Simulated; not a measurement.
# Polarisability and absorbance of two-dimensional Ba2P (model structure)

A sheet has no bulk dielectric constant, so the results for Ba2P (model structure) are given per area. The structure is a model built here, which may or may not match a known phase.

Main program and level: unnamed code; DFT, PBE, plane-wave PAW, default files, scalar-relativistic, independent-particle optical response without local fields.

**1. Set-up**

The cell holds 3 atoms: 2 Ba and 1 P. Cell: a = 4.290 Å, b = 4.290 Å, c = 30.186 Å, α = 90.0°, β = 90.0°, γ = 60.0°. All N replaced by P in a single layer of Ba2N. Vacuum lies along c. The height across the vacuum is the one that the program set for its solve, not the one typed.

**2. Relaxation**

The structure was built or cut out here, so it is relaxed before any spectrum is computed.

This step: DFT, PBE, plane-wave PAW, default files, scalar-relativistic, relaxation.

input.yaml

```yaml
crystal:
  lattice:
    - [4.28955808, 0.0, 0.0]
    - [2.14477904, 3.71486627, 0.0]
    - [0.0, 0.0, 18.9988205]
  atoms:
    - { symbol: Ba, position: [0.33333333, 0.33333333, 0.58402512] }
    - { symbol: Ba, position: [0.66666667, 0.66666667, 0.41597488] }
    - { symbol: P, position: [0.0, 0.0, 0.5] }
  periodic: [true, true, false]
kpoints:
  mp_grid: { grid: [7, 7, 1] }
scf:
  occupations: { method: fermi_dirac, width: 0.05 }
hamiltonian:
  xc: pbe
  pseudopotentials: { kind: paw }
output:
  forces: true
  stress: true
relax:
  f_tol: 0.02
  max_steps: 50
  cell: {}
```

The run is started by

```
$ dft run input.yaml --threads 4 --pin off --max-ram 8192MiB --backend cpu --events-out ev --progress --plain --runs-dir out
```

Numbers of over 12 decimals in the logs are rounded to 6 here.

Log:

```text
Warning: crystal.periodic: the lattice vector that does not repeat stood 0.000° off the slab's normal, 18.999 Å along it as the deck builds it. The run solves the slab on a vector along the normal, 30.186 Å long, with every atom where it was (on the deck's vector they left 15.81 Å outside them, and the widest stretch free of ions among them is 1.60 Å). A fractional position that the run reports is one of the run's ce [...]
crystal.periodic: the lattice vector that does not repeat stood 0.000° off the slab's normal, 18.999 Å along it as the deck builds it. The run solves the slab on a vector along the normal, 30.186 Å long, with every atom where it was (on the deck's vector they left 15.81 Å outside them, and the widest stretch free of ions among them is 1.60 Å). A fractional position that the run reports is one of the run's cell, which [...]
Engine: dft, x86_64-unknown-linux-gnu
Pseudopotentials: kind: paw
Pseudopotential: Ba, paw, valence charge 10, recommended cutoff 420 eV (normal), Ba.paw
Pseudopotential: P, paw, valence charge 5, recommended cutoff 420 eV (normal), P.paw
Functional definition: PBE
  parameter kappa = 0.804
  parameter beta = 0.066725
  exchange = pbe_x(kappa = kappa, mu = beta*pi^2/3)
  correlation = pbe_c(beta = beta)
Crystal: 3 atoms, lattice volume = 481.010 Å³
Basis set: ecut = 420 eV, 9371 PW (Γ), exchange–correlation on 60×60×432 points (8 copies of the dense FFT grid, shifted against one another)
Bands: 17, of which v1, the nominal top of the filled ones, is band 13 counted from 1 (12 counted from 0)
Symmetry: 12 space group operations
Space group: P-3m1 (ITA 164), of the structure as read, at distance tolerance 7.8e-5 Å
k-points: 8 of 49
Non-local potential: Ba, projectors of the file, l = 0: 3, l = 1: 2, l = 2: 2, l = 3: 2
Non-local potential: P, projectors of the file, l = 0: 2, l = 1: 2, l = 2: 2
PAW form: soft (Blöchl's): semilocal exchange-correlation on the pseudo side does not see the compensation charge
PAW one-centre angular grid: Ba, 194 points (default); XC on 64 Gauss nodes
PAW one-centre angular grid: P, 110 points (default); XC on 64 Gauss nodes
Initial density: superposition of atomic densities (neutral atoms: chi_scale 0, normalization atom), corrected by the library's trained network
Initial wavefunctions: pseudopotential atomic-orbital guess
Functional: x = pbe(κ = 0.804, μ = 0.219515), c = pbe(β = 0.066725)
SCF iter   1: F=—  HF=-12656.406613 eV  |F-HF|=—  |Δ(HF+E_count)|=         —  Δρ=1.67e-3  dr2=1.72e-1  ethr=1.77e-3  ⟨swp⟩=21.6  Hψ=1806  notcnv=0
preconditioner: auto → LDOS  [metal: Δε(μ)=0.058 eV  Ē_g=4.667 eV  σ=0.050 eV  W_gap=0.26  n_scr=16 (ndim 8)  ℏωp=5.1 eV  f_vac=0.673  D(μ)=5.21/eV (n_scr^D=12)  β→1.0]
SCF iter   2: F=—  HF=-12656.387559 eV  |F-HF|=—  |Δ(HF+E_count)|=   1.91e-2  Δρ=6.67e-4  dr2=9.53e-3  ethr=6.87e-4  ⟨swp⟩=3.8  Hψ=263  notcnv=0
SCF iter   3: F=—  HF=-12656.392214 eV  |F-HF|=—  |Δ(HF+E_count)|=   4.66e-3  Δρ=3.85e-4  dr2=9.86e-4  ethr=3.81e-5  ⟨swp⟩=3.6  Hψ=296  notcnv=0
SCF iter   4: F=—  HF=-12656.392526 eV  |F-HF|=—  |Δ(HF+E_count)|=   3.12e-4  Δρ=1.21e-4  dr2=1.67e-4  ethr=3.95e-6  ⟨swp⟩=2.8  Hψ=228  notcnv=0
SCF iter   5: F=—  HF=-12656.392571 eV  |F-HF|=—  |Δ(HF+E_count)|=   4.49e-5  Δρ=3.68e-5  dr2=1.20e-5  ethr=6.68e-7  ⟨swp⟩=3.2  Hψ=251  notcnv=0
SCF iter   6: F=—  HF=-12656.392490 eV  |F-HF|=—  |Δ(HF+E_count)|=   8.14e-5  Δρ=1.29e-5  dr2=3.17e-6  ethr=4.81e-8  ⟨swp⟩=3.2  Hψ=295  notcnv=0
SCF iter   7: F=—  HF=-12656.392490 eV  |F-HF|=—  |Δ(HF+E_count)|=   7.25e-7  Δρ=5.79e-6  dr2=7.95e-7  ethr=1.27e-8  ⟨swp⟩=2.6  Hψ=261  notcnv=0
SCF iter   8: F=—  HF=-12656.392491 eV  |F-HF|=—  |Δ(HF+E_count)|=   2.28e-7  Δρ=2.28e-6  dr2=1.95e-7  ethr=3.18e-9  ⟨swp⟩=2.1  Hψ=189  notcnv=0
SCF iter   9: F=-12656.392491 eV  HF=-12656.392491 eV  |F-HF|=1.36e-9  |Δ(HF+E_count)|=   1.95e-8  Δρ=3.24e-7  dr2=4.82e-9  ethr=4.00e-10  ⟨swp⟩=6.1  Hψ=603  notcnv=0
SCF 1 converged in 9 iterations: F = -12656.392491 eV  dr2 = 4.82e-9
  greatest PAW one-centre occupation: 0.956 electrons in one spin orbital (limit 2), on the Ba atom at site 1 (counted from 0), in its partial waves of l = 0
relax step   1: F+E_penalty+E_count = -12656.39249068 eV  Δ(F+E_penalty+E_count) = +0.000e0 eV  max|allowed force component| = 1.453e0 eV/Å  Δτ_max = 0.0000 Å  P = +5.185 N/m  Ω = 481.010 Å³  fix = [c, alpha, beta]  reactions: c +0.000 N/m  (9 SCF iters, dr2 threshold 1.00e-7 eV, accepted)
Crystal: 3 atoms, lattice volume = 491.002 Å³
Basis set: ecut = 420 eV, 9659 PW (Γ), exchange–correlation on 60×60×432 points (8 copies of the dense FFT grid, shifted against one another)
Initial density: handed on by an earlier stage of this run
Initial wavefunctions: those handed on with the density
iter 1 solved again at ethr=2.05e-3 eV; its pass at ethr=3.10e-3 eV (dr2=5.13e-1 eV) is discarded
SCF iter   1: F=—  HF=-12656.823958 eV  |F-HF|=—  |Δ(HF+E_count)|=         —  Δρ=4.50e-3  dr2=5.14e-1  ethr=2.05e-3  ⟨swp⟩=2.0  Hψ=1429  notcnv=0
preconditioner: auto → LDOS  [metal: Δε(μ)=0.113 eV  Ē_g=4.135 eV  σ=0.050 eV  W_gap=0.45  n_scr=14 (ndim 8)  ℏωp=5.0 eV  f_vac=0.660  D(μ)=3.95/eV (n_scr^D=10)  β→1.0]
SCF iter   2: F=—  HF=-12656.743678 eV  |F-HF|=—  |Δ(HF+E_count)|=   8.03e-2  Δρ=1.61e-3  dr2=1.63e-2  ethr=2.05e-3  ⟨swp⟩=3.5  Hψ=258  notcnv=0
SCF iter   3: F=—  HF=-12656.746299 eV  |F-HF|=—  |Δ(HF+E_count)|=   2.62e-3  Δρ=4.40e-4  dr2=3.43e-3  ethr=6.51e-5  ⟨swp⟩=3.5  Hψ=395  notcnv=0
SCF iter   4: F=—  HF=-12656.746136 eV  |F-HF|=—  |Δ(HF+E_count)|=   1.62e-4  Δρ=1.81e-4  dr2=4.65e-4  ethr=1.37e-5  ⟨swp⟩=2.4  Hψ=242  notcnv=0
SCF iter   5: F=—  HF=-12656.746195 eV  |F-HF|=—  |Δ(HF+E_count)|=   5.93e-5  Δρ=7.48e-5  dr2=1.03e-4  ethr=1.86e-6  ⟨swp⟩=3.1  Hψ=243  notcnv=0
SCF iter   6: F=—  HF=-12656.746134 eV  |F-HF|=—  |Δ(HF+E_count)|=   6.19e-5  Δρ=2.50e-5  dr2=2.72e-5  ethr=4.14e-7  ⟨swp⟩=2.6  Hψ=222  notcnv=0
SCF iter   7: F=—  HF=-12656.746140 eV  |F-HF|=—  |Δ(HF+E_count)|=   5.94e-6  Δρ=1.40e-5  dr2=3.61e-6  ethr=1.09e-7  ⟨swp⟩=2.5  Hψ=220  notcnv=0
SCF iter   8: F=—  HF=-12656.746141 eV  |F-HF|=—  |Δ(HF+E_count)|=   1.70e-6  Δρ=5.46e-6  dr2=6.29e-7  ethr=1.44e-8  ⟨swp⟩=3.2  Hψ=291  notcnv=0
SCF iter   9: F=-12656.746142 eV  HF=-12656.746142 eV  |F-HF|=1.36e-8  |Δ(HF+E_count)|=   4.51e-7  Δρ=2.09e-6  dr2=8.85e-8  ethr=1.20e-9  ⟨swp⟩=6.2  Hψ=588  notcnv=0
SCF 2 converged in 9 iterations: F = -12656.746142 eV  dr2 = 8.85e-8
relax step   2: F+E_penalty+E_count = -12656.74614167 eV  Δ(F+E_penalty+E_count) = -3.537e-1 eV  max|allowed force component| = 2.011e-2 eV/Å  Δτ_max = 0.1950 Å  P = +2.240 N/m  Ω = 491.002 Å³  energy of the carried Pulay correction = -5.892e-5 eV  fix = [c, alpha, beta]  reactions: c +0.000 N/m  (9 SCF iters, dr2 threshold 3.00e-7 eV, accepted)
Crystal: 3 atoms, lattice volume = 491.888 Å³
Basis set: ecut = 420 eV, 9683 PW (Γ), exchange–correlation on 60×60×432 points (8 copies of the dense FFT grid, shifted against one another)
iter 1 solved again at ethr=3.23e-7 eV; its pass at ethr=3.10e-3 eV (dr2=8.07e-5 eV) is discarded
SCF iter   1: F=—  HF=-12656.750203 eV  |F-HF|=—  |Δ(HF+E_count)|=         —  Δρ=3.75e-5  dr2=8.42e-5  ethr=3.23e-7  ⟨swp⟩=3.2  Hψ=1298  notcnv=0
preconditioner: auto → LDOS  [metal: Δε(μ)=0.071 eV  Ē_g=2.810 eV  σ=0.050 eV  W_gap=0.34  n_scr=14 (ndim 8)  ℏωp=4.4 eV  f_vac=0.662  D(μ)=4.03/eV (n_scr^D=10)  β→1.0]
SCF iter   2: F=—  HF=-12656.750194 eV  |F-HF|=—  |Δ(HF+E_count)|=   9.20e-6  Δρ=1.49e-5  dr2=1.17e-5  ethr=3.23e-7  ⟨swp⟩=1.4  Hψ=141  notcnv=0
SCF iter   3: F=—  HF=-12656.750195 eV  |F-HF|=—  |Δ(HF+E_count)|=   1.57e-6  Δρ=8.53e-6  dr2=9.62e-7  ethr=4.67e-8  ⟨swp⟩=3.1  Hψ=237  notcnv=0
SCF iter   4: F=-12656.750195 eV  HF=-12656.750195 eV  |F-HF|=4.26e-8  |Δ(HF+E_count)|=   1.30e-7  Δρ=2.67e-6  dr2=9.10e-8  ethr=1.20e-9  ⟨swp⟩=6.8  Hψ=622  notcnv=0
SCF 3 converged in 4 iterations: F = -12656.750195 eV  dr2 = 9.10e-8
relax step   3: F+E_penalty+E_count = -12656.75019523 eV  Δ(F+E_penalty+E_count) = -4.054e-3 eV  max|allowed force component| = 1.320e-2 eV/Å  Δτ_max = 0.0001 Å  P = +2.195 N/m  Ω = 491.888 Å³  energy of the carried Pulay correction = -6.409e-5 eV  fix = [c, alpha, beta]  reactions: c +0.000 N/m  (4 SCF iters, dr2 threshold 3.00e-7 eV, accepted)
[...]
relax step   4: F+E_penalty+E_count = -12656.87915847 eV  Δ(F+E_penalty+E_count) = -1.290e-1 eV  max|allowed force component| = 5.907e-2 eV/Å  Δτ_max = 0.0552 Å  P = +0.405 N/m  Ω = 540.502 Å³  energy of the carried Pulay correction = -3.339e-4 eV  fix = [c, alpha, beta]  reactions: c +0.000 N/m  (8 SCF iters, dr2 threshold 3.00e-7 eV, accepted)
[...]
relax step   5: F+E_penalty+E_count = -12656.88784683 eV  Δ(F+E_penalty+E_count) = -8.688e-3 eV  max|allowed force component| = 3.283e-2 eV/Å  Δτ_max = 0.0270 Å  P = +0.008 N/m  Ω = 555.523 Å³  energy of the carried Pulay correction = -4.121e-4 eV  fix = [c, alpha, beta]  reactions: c +0.000 N/m  (7 SCF iters, dr2 threshold 2.36e-7 eV, accepted)
[...]
relax step   6: F+E_penalty+E_count = -12656.88814878 eV  Δ(F+E_penalty+E_count) = -3.019e-4 eV  max|allowed force component| = 1.146e-2 eV/Å  Δτ_max = 0.0075 Å  P = -0.016 N/m  Ω = 557.517 Å³  energy of the carried Pulay correction = -4.224e-4 eV  fix = [c, alpha, beta]  reactions: c -0.000 N/m  (6 SCF iters, dr2 threshold 6.74e-8 eV, accepted)
Basis set: ecut = 420 eV, 10931 PW (Γ), exchange–correlation on 64×64×432 points (8 copies of the dense FFT grid, shifted against one another)
Initial wavefunctions: pseudopotential atomic-orbital guess (no wavefunctions were taken with the density)
iter 1 solved again at ethr=8.27e-7 eV; its pass at ethr=3.10e-3 eV (dr2=2.07e-4 eV) is discarded
SCF iter   1: F=—  HF=-12656.889811 eV  |F-HF|=—  |Δ(HF+E_count)|=         —  Δρ=4.18e-5  dr2=1.16e-6  ethr=8.27e-7  ⟨swp⟩=4.8  Hψ=2054  notcnv=0
preconditioner: auto → LDOS  [metal: Δε(μ)=0.047 eV  Ē_g=2.791 eV  σ=0.050 eV  W_gap=0.23  n_scr=44 (ndim 8)  ℏωp=4.2 eV  f_vac=0.662  D(μ)=5.32/eV (n_scr^D=12)  β→1.0]
SCF iter   2: F=—  HF=-12656.889926 eV  |F-HF|=—  |Δ(HF+E_count)|=   1.15e-4  Δρ=2.36e-6  dr2=2.47e-8  ethr=4.65e-9  ⟨swp⟩=3.9  Hψ=340  notcnv=0
SCF iter   3: F=—  HF=-12656.889926 eV  |F-HF|=—  |Δ(HF+E_count)|=   1.07e-7  Δρ=6.79e-7  dr2=1.42e-8  ethr=9.88e-11  ⟨swp⟩=2.8  Hψ=280  notcnv=0
SCF iter   4: F=—  HF=-12656.889926 eV  |F-HF|=—  |Δ(HF+E_count)|=   5.17e-9  Δρ=3.75e-7  dr2=2.64e-9  ethr=5.67e-11  ⟨swp⟩=2.5  Hψ=224  notcnv=0
SCF iter   5: F=—  HF=-12656.889926 eV  |F-HF|=—  |Δ(HF+E_count)|=   2.74e-9  Δρ=1.99e-7  dr2=7.89e-10  ethr=1.06e-11  ⟨swp⟩=3.0  Hψ=254  notcnv=0
SCF iter   6: F=—  HF=-12656.889926 eV  |F-HF|=—  |Δ(HF+E_count)|=   1.13e-9  Δρ=4.96e-8  dr2=6.48e-11  ethr=3.16e-12  ⟨swp⟩=3.0  Hψ=278  notcnv=0
SCF iter   7: F=-12656.889926 eV  HF=-12656.889926 eV  |F-HF|=5.09e-11  |Δ(HF+E_count)|=  8.55e-11  Δρ=2.11e-8  dr2=1.72e-11  ethr=1.00e-12  ⟨swp⟩=9.0  Hψ=822  notcnv=0
SCF 7 converged in 7 iterations: F = -12656.889926 eV  dr2 = 1.72e-11
relax step   7: F+E_penalty+E_count = -12656.88992580 eV  Δ(F+E_penalty+E_count) = -1.777e-3 eV  max|allowed force component| = 1.141e-2 eV/Å  Δτ_max = 0.0000 Å  P = +0.008 N/m  Ω = 557.517 Å³  fix = [c, alpha, beta]  reactions: c +0.000 N/m  stress off target by 8.24e-3 N/m on what of the cell is left free  SCF on the basis re-selected at this cell (its energy is not comparable with the rows above)  (7 SCF iters)
basis re-selected at this cell: Δ(F+E_penalty+E_count) = -1.777e-3 eV, ΔP = +0.025 N/m vs the last step (what re-selecting the basis moved, of the pressure what is left beyond the Pulay correction that the steps carried, after the strain that the cell walked since its last selection, with what the two solves' SCF thresholds leave and, on support functions, any second-order correction that the steps lacked; it is no measure of the basis error at this ecutwfc). The dense FFT grid was sized anew with the basis: this SCF ran on 32×32×216 points, the steps before it on 30×30×216, so part of this shift can come from that change (see relax.cell in the input reference). [rest of the remark cut]
SCF converged after 7 iterations
Free energy (F): -12656.889926 eV
Harris-Foulkes:  -12656.889926 eV  (|F-HF|=5.09e-11)
Internal energy: -12656.848460 eV  (E = F + TS)
E sigma→0 (E₀):  -12656.869193 eV
Entropy (-TS):   -0.041466 eV (-13.822 meV/atom)
Fermi energy:    -2.717577 eV
--- Per-component energies (eV) ---
  E_band       = -381.191429
  E_kinetic    = 405.332624
  E_local      = -18085.653538  (includes V_loc(G=0)·N_el)
  E_nonlocal   = 148.103916
  E_hartree    = 8780.260590
  E_xc         = -396.437542
  E_vxc        = -330.419184  (∫ρ·V_xc dr)
  E_paw        = -11021.033984  (= ΣΔE_a)
  E_vpaw       = -79.076991  (= ΣTr[D̂ρ^β])
  E_aug_tail   = -0.000000  (compensation charges beyond the density's cutoff)
  E_ewald      = 7512.579477
  E_smearing   = -0.041466  (= −TS)
  E_closure    = 0.000000  (closes the sum)
  Σ components = -12656.889926   (vs F -12656.889926, Δ=0.00e0)
--- Forces (eV/Å), atoms counted from 1 ---
  atom   1  Ba     0.00000000    -0.00000000    -0.01140863
  atom   2  Ba    -0.00000000     0.00000000     0.01140863
  atom   3  P      0.00000000     0.00000000     0.00000000
  max |Σ_I F_I| component: 1.16e-18 eV/Å
--- 2D stress c σ (N/m, compression-positive) ---
        0.008240       0.000000      -0.000000
        0.000000       0.008240      -0.000000
       -0.000000      -0.000000       0.000000
  P = ½ c Tr σ = 0.0082 N/m
--- Relaxed structure (6 steps of the walk, 6 accepted, 1 SCFs on fresh bases) ---
  F+E_penalty+E_count = -12656.88992580 eV   max|allowed force component| = 1.141e-2 eV/Å   (the final SCF, on the basis selected at the relaxed cell)
  cell:  # Å, volume = 557.5175 Å³
    - [4.618114, 0, 0]
    - [2.309057, 3.999404, 0]
    - [0, 0, 30.185513]
  atoms:
    - { symbol: Ba, position: [0.333333, 0.333333, 0.371069] }
    - { symbol: Ba, position: [0.666667, 0.666667, 0.258333] }
    - { symbol: P, position: [0, 0, 0.314701] }
```

Run time: 9 s. Hardware: 4 threads of Intel Xeon Platinum 8559C (Emerald Rapids), shared host; peak memory 0.85 GiB.

With the open boundary the program solves in a cell lengthened to 30.2 Å along the normal; volumes below are of that cell.

The steps of the relaxation:

| step | energy less that of the first step (eV) | largest force component (eV/Å) | volume (Å³) |
| --- | --- | --- | --- |
| 1 | 0.0000 | 1.4529 | 481.01 |
| 2 | -0.3537 | 0.0201 | 491.00 |
| 3 | -0.3577 | 0.0132 | 491.89 |
| 4 | -0.4867 | 0.0591 | 540.50 |
| 5 | -0.4954 | 0.0328 | 555.52 |
| 6 | -0.4957 | 0.0115 | 557.52 |
| 7* | -0.4974 | 0.0114 | 557.52 |

Relaxation steps marked * repeat the geometry before them on a plane-wave basis chosen anew for their cell, so energy and pressure can jump there.

Forces are held to the 12 operations that the run works with; a distortion that breaks them can't arise in this run.

| cell as run | before | after | change |
| --- | --- | --- | --- |
| a (Å) | 4.290 | 4.618 | +7.7 % |
| b (Å) | 4.290 | 4.618 | +7.7 % |

The atoms that moved most (Å, along periodic axes as changes of fractional coordinates times the final cell, across vacuum about the mean position):

| atom | dx | dy | dz | length |
| --- | --- | --- | --- | --- |
| Ba1 | 0.000 | 0.000 | 0.105 | 0.105 |
| Ba2 | 0.000 | 0.000 | -0.105 | 0.105 |

Final coordinates:

```
Ba P
1.0
     4.61811    0.00000    0.00000
     2.30906    3.99940    0.00000
     0.00000    0.00000   30.18551
Ba P
2 1
Direct
  0.33333 0.33333 0.37107
  0.66667 0.66667 0.25833
  0.00000 0.00000 0.31470
```

The relaxation ends with a largest force component of 0.011 eV/Å.

**3. Ground state and bands**

The self-consistent density comes first; it also tells whether there is a gap, which decides the occupations and the need for a Drude term.

This step: DFT, PBE, plane-wave PAW, default files, scalar-relativistic, ground state.

The cell differs from the one that the last finished run ended in (c 30.186 → 18.400 Å).

input.yaml

```yaml
crystal:
  lattice:
    - [4.6181140627, 0.0, 0.0]
    - [2.3090570313, 3.9994040958, 0.0]
    - [0.0, 0.0, 18.4]
  atoms:
    - { symbol: Ba, position: [0.3333333333, 0.3333333333, 0.5924725693] }
    - { symbol: Ba, position: [0.6666666667, 0.6666666667, 0.4075274307] }
    - { symbol: P, position: [0.0, 0.0, 0.5] }
kpoints:
  mp_grid: { grid: [7, 7, 1] }
  band_path:
    path:
      - [0.0, 0.0, 0.0]
      - [0.0, -0.5, 0.0]
      - [0.33333333, -0.33333333, 0.0]
      - [0.0, 0.0, 0.0]
    npoints: 20
scf:
  occupations: { method: fermi_dirac, width: 0.05 }
  n_extra_bands: 7
hamiltonian:
  xc: pbe
  pseudopotentials: { kind: paw }
output:
  forces: true
  stress: true
  populations: true
  write_bands: true
```

Log:

```text
[...]
Crystal: 3 atoms, lattice volume = 339.843 Å³
Basis set: ecut = 420 eV, 6667 PW (Γ), exchange–correlation on 64×64×250 points (8 copies of the dense FFT grid, shifted against one another)
Bands: 20, of which v1, the nominal top of the filled ones, is band 13 counted from 1 (12 counted from 0)
Symmetry: 12 space group operations
[...]
k-points: 8 of 49
[...]
SCF iter   1: F=—  HF=-12656.891448 eV  |F-HF|=—  |Δ(HF+E_count)|=         —  Δρ=8.06e-4  dr2=9.02e-3  ethr=1.77e-3  ⟨swp⟩=16.4  Hψ=1650  notcnv=0
[...]
SCF iter   8: F=-12656.889852 eV  HF=-12656.889852 eV  |F-HF|=3.15e-8  |Δ(HF+E_count)|=   9.45e-8  Δρ=3.08e-6  dr2=6.68e-8  ethr=4.00e-10  ⟨swp⟩=9.1  Hψ=911  notcnv=0
SCF 1 converged in 8 iterations: F = -12656.889852 eV  dr2 = 6.68e-8
[...]
NSCF: frozen V_eff on 61 k-points
SCF converged after 8 iterations
Free energy (F): -12656.889852 eV
[...]
Internal energy: -12656.848343 eV  (E = F + TS)
E sigma→0 (E₀):  -12656.869097 eV
Entropy (-TS):   -0.041509 eV (-13.836 meV/atom)
Fermi energy:    1.178626 eV
[...]
--- Forces (eV/Å), atoms counted from 1 ---
  atom   1  Ba    -0.00000000    -0.00000000    -0.01125201
  atom   2  Ba     0.00000000     0.00000000     0.01125201
  atom   3  P      0.00000000    -0.00000000     0.00000000
  max |Σ_I F_I| component: 5.78e-19 eV/Å
--- Stress (GPa, compression-positive) ---
        0.004653       0.000000      -0.000000
        0.000000       0.004653       0.000000
       -0.000000       0.000000      -0.017672
  P = ⅓ Tr σ = -0.0028 GPa (-0.028 kbar)
--- Band table (eV; the first three rows and the last of 8) ---
  k-point 0: bands = [... 9 lower, -1.7585, -0.6330, -0.6330, 0.4206, 1.1065, 2.2792, 2.6955, 2.6955, ... 3 higher]
  k-point 1: bands = [... 9 lower, -1.5390, -0.9128, -0.5970, 0.8021, 1.1435, 2.0966, 2.4594, 2.9184, ... 3 higher]
  k-point 2: bands = [... 9 lower, -1.3387, -0.9062, -0.5425, 1.1295, 1.4190, 1.6001, 2.7215, 3.0140, ... 3 higher]
  k-point 7: bands = [... 9 lower, -1.0480, -0.8546, -0.5991, 1.7807, 1.8111, 1.9508, 2.4532, 3.2455, ... 3 higher]
--- Löwdin populations: 3 sites ---
  site symbol       q [e]
     0     Ba      8.6210
     1     Ba      8.6210
     2      P      6.7779
  spilling = 0.039205 (of n_electrons = 25.000000)
```

The job ended after 2.1 s (4 threads; peak memory 0.69 GiB).

Read-outs, printed or worked out from the files:

| Quantity | Value |
| --- | --- |
| free energy | -12656.8899 eV |
| Fermi energy | 1.179 eV |
| electrons | 25 |
| symmetry operations | 12 |
| gap on the path | 0 eV |

There are states at the Fermi level within the smearing, so the occupations stay smeared and the carriers get a Drude term. The cell is left with forces up to 0.01 eV/Å after its relaxation.

The electronic bands at the labelled points (eV, zero at the Fermi level; # counts the bands kept):

| point | #2 | #3 | #4 | #5 | #6 | #7 | #8 | #9 |
| --- | --- | --- | --- | --- | --- | --- | --- | --- |
| Γ | -2.94 | -1.81 | -1.81 | -0.76 | -0.07 | 1.10 | 1.52 | 1.52 |
| halfway | -2.51 | -2.17 | -1.73 | -0.11 | 0.17 | 0.48 | 1.49 | 1.79 |
| M | -2.60 | -1.79 | -1.70 | -0.07 | 0.74 | 0.81 | 1.58 | 1.85 |
| halfway | -2.42 | -1.87 | -1.78 | 0.23 | 0.76 | 0.80 | 1.51 | 1.80 |
| K | -2.12 | -2.12 | -1.77 | 0.71 | 0.72 | 0.72 | 1.40 | 2.16 |
| halfway | -2.32 | -2.26 | -1.77 | 0.13 | 0.20 | 0.51 | 1.19 | 1.73 |
| Γ | -2.94 | -1.81 | -1.81 | -0.76 | -0.07 | 1.10 | 1.52 | 1.52 |

(Part 1 of 2 ends here.)

[Logs are printed without paths, hosts, clocks, repeated set-up lines and the standing remarks that a program may print on its own settings, such as how far it seeks lower states.]

[Hosts, paths, dates, database ids (printed as entryN), source tags and the programs' standing remarks are cut or masked in the printed files.]
